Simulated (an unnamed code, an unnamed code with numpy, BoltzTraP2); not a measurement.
# KCl: deformation potentials from strained cells

Wanted: volume and shear deformation potentials of KCl, with elastic constants from the same runs. The cell was relaxed beforehand at this level; its volume lies 15.0 % under that of the starting entry.

Main program and level: unnamed code; DFT LDA, scalar-relativistic, plane waves, PAW.

Most raw output is cut from this account.

### 1. Starting point

It takes space group Pm-3m (No. 221, cubic). The conventional cell has a = 3.637 Å, b = 3.637 Å, c = 3.637 Å, α = 90.00°, β = 90.00°, γ = 90.00°. Nearest to K lie 8 Cl at 3.15 Å. Cl has 8 K at 3.15 Å nearest. Farther neighbours and most contacts between anions are not listed.

### 2. Tight relaxation

The runs that follow take small differences, which need a base closer to rest than an ordinary relaxation gives.

File input.yaml:

```yaml
crystal:
  lattice:
    - [3.6365785285, 0.0, 0.0]
    - [0.0, 3.6365785285, 0.0]
    - [0.0, 0.0, 3.6365785285]
  atoms:
    - { symbol: K, position: [0.0, 0.0, 0.0] }
    - { symbol: Cl, position: [0.5, 0.5, 0.5] }
kpoints:
  mp_grid: { grid: [6, 6, 6] }
hamiltonian:
  xc: lda
scf:
  occupations: { method: fixed }
output:
  forces: true
  stress: true
  eigenvalues: true
relax:
  adjacent_minimum: "off"
  f_tol: 0.001
  max_steps: 60
  cell: { stress_tol: 0.01 }
```

Started as:

```sh
> dft run input.yaml --threads 2 --pin off --max-ram 5120MiB --backend cpu --events-out ev --progress --plain --runs-dir out
```

The job ended after 2 s (2 threads of Arm Neoverse V1, shared host; peak memory 0.27 GiB).

Little changed from the start: no atom moved by 0.005 Å and no cell edge by 0.1 %.

A gap read on the k-mesh alone can miss the band edges.

Numbers from this step:

| Item | Value |
| --- | --- |
| free energy | -2544.2309 eV |
| pressure | -0.003500 GPa |
| energy per atom | -1272.1155 eV |
| volume per atom | 24.04 Å³ |
| VBM k | 0, -0.5, -0.5 |
| CBM k | 0, 0, 0 |
| gap on the ground-state mesh | 5.119 eV |
| direct gap on the ground-state mesh | 5.358 eV |

### 3. Effective masses

The curvature is taken from levels at small steps around each extremum, in 13 directions and at two step lengths.

File input.yaml:

```yaml
crystal:
  lattice:
    - [3.6362932794, 0.0, 0.0]
    - [0.0, 3.6362932794, 0.0]
    - [0.0, 0.0, 3.6362932794]
  atoms:
    - { symbol: K, position: [0.0, 0.0, 0.0] }
    - { symbol: Cl, position: [0.5, 0.5, 0.5] }
kpoints:
  mp_grid: { grid: [6, 6, 6] }
hamiltonian:
  xc: lda
scf:
  occupations: { method: gaussian, width: 0.01 }
  n_extra_bands: 8
output:
  eigenvalues: true
  eigenstates:
    kpoints:
      - [0.0, 0.0, 0.0]
      - [0.004629872, 0.0, 0.0]
      - [0.0, 0.004629872, 0.0]
      - [0.0, 0.0, 0.004629872]
      - [0.003273814, 0.003273814, 0.0]
      - [0.003273814, -0.003273814, 0.0]
      - [0.003273814, 0.0, 0.003273814]
      - [0.003273814, 0.0, -0.003273814]
      [... 204 more points cut here ...]
checkpoint:
  read: start.run
  write: ck
  compress: false
  write_wavefunctions: false
  write_every: 100000
```

It took 3.1 s on 2 threads; peak memory 0.31 GiB.

This step gave:

```
gap                             : 5.119 eV
least direct gap at the extrema : 5.358 eV
```

Principal masses from central differences at 0.008 and 0.03 1/Å; none where several bands meet, where no mass tensor could be fitted or where the gap at the point is too small for a parabola. Band extrema:

| band | point | k1 | k2 | k3 | valleys in the zone | degeneracy | E - E_VBM (eV) | direct gap there (eV) | m1 (m_e) | m2 (m_e) | m3 (m_e) | DOS mass of one valley (m_e) | conductivity mass (m_e) | non-parabolicity (1/eV) |
| --- | --- | --- | --- | --- | --- | --- | --- | --- | --- | --- | --- | --- | --- | --- |
| conduction | Γ | 0 | 0 | 0 | 1 | 1 | 5.119 | 5.358 | 0.368 | 0.368 | 0.368 | 0.368 | 0.368 | - |
| conduction | M | 0 | -0.5 | -0.5 | 3 | 1 | 5.875 | 5.875 | 0.526 | 0.578 | 0.578 | 0.56 | 0.559 | - |
| valence | M | 0 | -0.5 | -0.5 | 3 | 1 | 0 | 5.875 | 0.479 | 3.42 | 3.42 | 1.77 | 1.12 | - |
| valence | Γ | 0 | 0 | 0 | 1 | 3 | -0.2385 | 5.358 | - | - | - | - | - | - |

The refined gap is 5.119 eV, within a few meV of the value on the ground-state mesh.

### 4. Strained cell: uniform, +0.5 %

Uniform scaling of the cell gives the volume potentials and the stiffness against it.

The cell differs from the one that the last finished run ended in (a 3.636 → 3.654 Å, b 3.636 → 3.654 Å, c 3.636 → 3.654 Å).

File input.yaml:

```yaml
crystal:
  lattice:
    - [3.6544747458, 0.0, 0.0]
    - [0.0, 3.6544747458, 0.0]
    - [0.0, 0.0, 3.6544747458]
  atoms:
    - { symbol: K, position: [0.0, 0.0, 0.0] }
    - { symbol: Cl, position: [0.5, 0.5, 0.5] }
kpoints:
  mp_grid: { grid: [6, 6, 6] }
hamiltonian:
  xc: lda
scf:
  occupations: { method: gaussian, width: 0.01 }
  n_extra_bands: 6
output:
  forces: true
  stress: true
  eigenvalues: true
  eigenstates:
    kpoints: [[0.0, 0.0, 0.0], [0.0, 0.5, 0.5], [0.5, 0.0, 0.5], [0.5, 0.5, 0.0]]
  write_potential: true
  volumetric_format: npy
```

The job ended after 0.77 s (2 threads; peak memory 0.3 GiB; 1.4 s of CPU time).

From the run's Fermi level; bands 1 to 8 are filled. Levels at the listed points:

| k1 | k2 | k3 | band 6 (eV) | band 7 (eV) | band 8 (eV) | band 9 (eV) | band 10 (eV) | band 11 (eV) |
| --- | --- | --- | --- | --- | --- | --- | --- | --- |
| 0 | 0 | 0 | -2.757 | -2.757 | -2.757 | 2.52 | 3.532 | 3.532 |
| 0 | 0.5 | 0.5 | -3.986 | -3.986 | -2.52 | 3.352 | 4.621 | 6.256 |
| 0.5 | 0 | 0.5 | -3.986 | -3.986 | -2.52 | 3.352 | 4.621 | 6.256 |
| 0.5 | 0.5 | 0 | -3.986 | -3.986 | -2.52 | 3.352 | 4.621 | 6.256 |

The pressure is -0.42 GPa.

The run ends at a pressure of -0.42 GPa.

### 5. Strained cell: uniform, -0.5 %

The same strain reversed: the difference of the two runs gives the linear term.

The cell differs from the one that the last finished run ended in (a 3.654 → 3.618 Å, b 3.654 → 3.618 Å, c 3.654 → 3.618 Å).

input.yaml, as its differences from that of step 4:

```diff
@@ -2,5 +2,5 @@
   lattice:
-    - [3.6544747458, 0.0, 0.0]
-    - [0.0, 3.6544747458, 0.0]
-    - [0.0, 0.0, 3.6544747458]
+    - [3.618111813, 0.0, 0.0]
+    - [0.0, 3.618111813, 0.0]
+    - [0.0, 0.0, 3.618111813]
   atoms:
```

Wall time 0.76 s (2 threads); peak memory 0.3 GiB; 1.4 s of CPU time.

From the run's Fermi level; bands 1 to 8 are filled. Levels at the listed points:

| k1 | k2 | k3 | band 6 (eV) | band 7 (eV) | band 8 (eV) | band 9 (eV) | band 10 (eV) | band 11 (eV) |
| --- | --- | --- | --- | --- | --- | --- | --- | --- |
| 0 | 0 | 0 | -2.841 | -2.841 | -2.841 | 2.6 | 3.399 | 3.399 |
| 0 | 0.5 | 0.5 | -4.112 | -4.112 | -2.6 | 3.277 | 4.572 | 6.184 |
| 0.5 | 0 | 0.5 | -4.112 | -4.112 | -2.6 | 3.277 | 4.572 | 6.184 |
| 0.5 | 0.5 | 0 | -4.112 | -4.112 | -2.6 | 3.277 | 4.572 | 6.184 |

The pressure is 0.45 GPa.

The run ends at a pressure of 0.45 GPa.

### 6. Strained cell: along z, +0.5 %

A stretch along z lowers the symmetry: it can split degenerate edges and shift valleys on the z axis against those on x and y.

The cell differs from the one that the last finished run ended in (a 3.618 → 3.636 Å, b 3.618 → 3.636 Å, c 3.618 → 3.654 Å).

input.yaml, as its differences from that of step 5:

```diff
@@ -2,5 +2,5 @@
   lattice:
-    - [3.618111813, 0.0, 0.0]
-    - [0.0, 3.618111813, 0.0]
-    - [0.0, 0.0, 3.618111813]
+    - [3.6362932794, 0.0, 0.0]
+    - [0.0, 3.6362932794, 0.0]
+    - [0.0, 0.0, 3.6544747458]
   atoms:
```

Run time: 1.2 s. Hardware: 2 threads; peak memory 0.3 GiB.

From the run's Fermi level; bands 1 to 8 are filled. Levels at the listed points:

| k1 | k2 | k3 | band 6 (eV) | band 7 (eV) | band 8 (eV) | band 9 (eV) | band 10 (eV) | band 11 (eV) |
| --- | --- | --- | --- | --- | --- | --- | --- | --- |
| 0 | 0 | 0 | -2.809 | -2.778 | -2.778 | 2.542 | 3.473 | 3.497 |
| 0 | 0.5 | 0.5 | -4.039 | -4.023 | -2.542 | 3.321 | 4.617 | 6.239 |
| 0.5 | 0 | 0.5 | -4.039 | -4.023 | -2.542 | 3.321 | 4.617 | 6.239 |
| 0.5 | 0.5 | 0 | -4.032 | -4.032 | -2.568 | 3.33 | 4.57 | 6.194 |

At this level the gap is 5.08 eV on the k-mesh of the self-consistent run, which can miss the band edges.

### 7. Strained cell: along z, -0.5 %

The opposite sign, so that central differences cancel the even orders.

The cell differs from the one that the last finished run ended in (c 3.654 → 3.618 Å).

input.yaml, as its differences from that of step 6:

```diff
@@ -4,3 +4,3 @@
     - [0.0, 3.6362932794, 0.0]
-    - [0.0, 0.0, 3.6544747458]
+    - [0.0, 0.0, 3.618111813]
   atoms:
```

It took 1.2 s on 2 threads; peak memory 0.3 GiB; 2.2 s of CPU time.

From the run's Fermi level; bands 1 to 8 are filled. Levels at the listed points:

| k1 | k2 | k3 | band 6 (eV) | band 7 (eV) | band 8 (eV) | band 9 (eV) | band 10 (eV) | band 11 (eV) |
| --- | --- | --- | --- | --- | --- | --- | --- | --- |
| 0 | 0 | 0 | -2.832 | -2.832 | -2.799 | 2.564 | 3.423 | 3.449 |
| 0 | 0.5 | 0.5 | -4.087 | -4.07 | -2.591 | 3.297 | 4.564 | 6.174 |
| 0.5 | 0 | 0.5 | -4.087 | -4.07 | -2.591 | 3.297 | 4.564 | 6.174 |
| 0.5 | 0.5 | 0 | -4.078 | -4.078 | -2.564 | 3.288 | 4.612 | 6.237 |

The run ends at a pressure of 0.14 GPa.

### 8. Strained cell: shear along [111], +0.5 %

A shear along [111] gives the trigonal potential and C44.

The cell differs from the one that the last finished run ended in (c 3.618 → 3.636 Å, α 90.0 → 89.4°, β 90.0 → 89.4°, γ 90.0 → 89.4°).

input.yaml, as its differences from that of step 7:

```diff
@@ -2,5 +2,5 @@
   lattice:
-    - [3.6362932794, 0.0, 0.0]
-    - [0.0, 3.6362932794, 0.0]
-    - [0.0, 0.0, 3.618111813]
+    - [3.6362932794, 0.0181814664, 0.0181814664]
+    - [0.0181814664, 3.6362932794, 0.0181814664]
+    - [0.0181814664, 0.0181814664, 3.6362932794]
   atoms:
```

Run time: 1 s. Hardware: 2 threads; peak memory 0.3 GiB.

From the run's Fermi level; bands 1 to 8 are filled. Levels at the listed points:

| k1 | k2 | k3 | band 6 (eV) | band 7 (eV) | band 8 (eV) | band 9 (eV) | band 10 (eV) | band 11 (eV) |
| --- | --- | --- | --- | --- | --- | --- | --- | --- |
| 0 | 0 | 0 | -2.802 | -2.802 | -2.789 | 2.56 | 3.468 | 3.468 |
| 0 | 0.5 | 0.5 | -4.061 | -4.034 | -2.56 | 3.316 | 4.597 | 6.221 |
| 0.5 | 0 | 0.5 | -4.061 | -4.034 | -2.56 | 3.316 | 4.597 | 6.221 |
| 0.5 | 0.5 | 0 | -4.061 | -4.034 | -2.56 | 3.316 | 4.597 | 6.221 |

The run ends at a pressure of 0.01 GPa.

### 9. Strained cell: shear along [111], -0.5 %

The cell differs from the one that the last finished run ended in (α 89.4 → 90.6°, β 89.4 → 90.6°, γ 89.4 → 90.6°).

input.yaml, the sections that differ from step 8:

```yaml
crystal:
  lattice:
    - [3.6362932794, -0.0181814664, -0.0181814664]
    - [-0.0181814664, 3.6362932794, -0.0181814664]
    - [-0.0181814664, -0.0181814664, 3.6362932794]
  atoms:
    - { symbol: K, position: [0.0, 0.0, 0.0] }
    - { symbol: Cl, position: [0.5, 0.5, 0.5] }
# kpoints, hamiltonian, scf, output: as in step 8
```

Elapsed: 1 s, on 2 threads; peak memory 0.3 GiB.

From the run's Fermi level; bands 1 to 8 are filled. Levels at the listed points:

| k1 | k2 | k3 | band 6 (eV) | band 7 (eV) | band 8 (eV) | band 9 (eV) | band 10 (eV) | band 11 (eV) |
| --- | --- | --- | --- | --- | --- | --- | --- | --- |
| 0 | 0 | 0 | -2.806 | -2.794 | -2.794 | 2.56 | 3.468 | 3.468 |
| 0 | 0.5 | 0.5 | -4.062 | -4.033 | -2.56 | 3.316 | 4.597 | 6.218 |
| 0.5 | 0 | 0.5 | -4.062 | -4.033 | -2.56 | 3.316 | 4.597 | 6.218 |
| 0.5 | 0.5 | 0 | -4.062 | -4.033 | -2.56 | 3.316 | 4.597 | 6.218 |

The run ends at a pressure of 0.01 GPa.

### 10. Deformation potentials

Levels of different cells share no zero. Differences between bands need none; single edges are taken against the potential at the nuclei and a deep semicore band.

This step: DFT LDA, scalar-relativistic, plane waves, PAW (unnamed code with numpy post-processing).

Numbers from this step:

- bulk modulus: 28.9 GPa
- conduction volume potential: -4.119 eV, from the deepest semicore band
- valence volume potential: 1.236 eV, from the deepest semicore band
- C11: 62.8 GPa
- C12: 12 GPa
- C44: 11.5 GPa
- volume deformation potential of the gap: -5.354 eV, dE_gap/dlnV
- pressure coefficient of the gap: 185 meV/GPa

Central differences at +-0.005; hydro per unit volume strain; trig: xy = yz = xz; mean over a degenerate set; potential at the nuclei: smooth potential under a Gaussian of 0.2 Å, mean over atoms; neither reference gives absolute potentials. Deformation, by row:

| strain | band | point | kx (Å⁻¹) | ky (Å⁻¹) | kz (Å⁻¹) | dE/d(strain), from the electrostatic potential at the nuclei (eV) | the same from the deepest semicore band (eV) | lowest branch less the mean (eV) | highest branch less the mean (eV) |
| --- | --- | --- | --- | --- | --- | --- | --- | --- | --- |
| hydro | conduction | Γ | 0 | 0 | 0 | -4.877 | -4.119 | - | - |
| hydro | valence | M | 0 | -0.864 | -0.864 | 0.477 | 1.236 | - | - |
| zz | conduction | Γ | 0 | 0 | 0 | -4.881 | -4.115 | - | - |
| zz | valence | M | 0 | -0.864 | -0.864 | 2.231 | 2.997 | - | - |
| zz | valence | M | -0.864 | -0.864 | 0 | -3.054 | -2.288 | - | - |
| trig | conduction | Γ | 0 | 0 | 0 | 0.011 | 0.011 | - | - |
| trig | valence | M | 0 | -0.864 | -0.864 | 0.001 | 0 | - | - |

One per cent more volume, by uniform scaling, moves the gap of 5.12 eV by -54 meV.

### 11. Results

* bulk modulus: 28.9 GPa
* conduction volume potential: -4.119 eV, from the deepest semicore band
* valence volume potential: 1.236 eV, from the deepest semicore band
* C11: 62.8 GPa
* C12: 12 GPa
* C44: 11.5 GPa
* volume deformation potential of the gap: -5.354 eV, dE_gap/dlnV
* pressure coefficient of the gap: 185 meV/GPa

**Reading.** The gap changes by -5.35 eV per unit of uniform volume strain, and by 185 meV per GPa of hydrostatic pressure. Uniform shrinking of the cell opens the gap. Differences between bands need no reference. Shifts of a single edge depend on the reference, and neither one used here is absolute.

[Launcher and loader lines and one remark on files are left out of these logs.]

[Logs are printed without paths, hosts, clocks, repeated set-up lines and the standing remarks that a program may print on its own settings, such as how far it seeks lower states.]

[Hosts, paths, dates, database ids (printed as entryN), source tags and the programs' standing remarks are cut or masked in the printed files.]
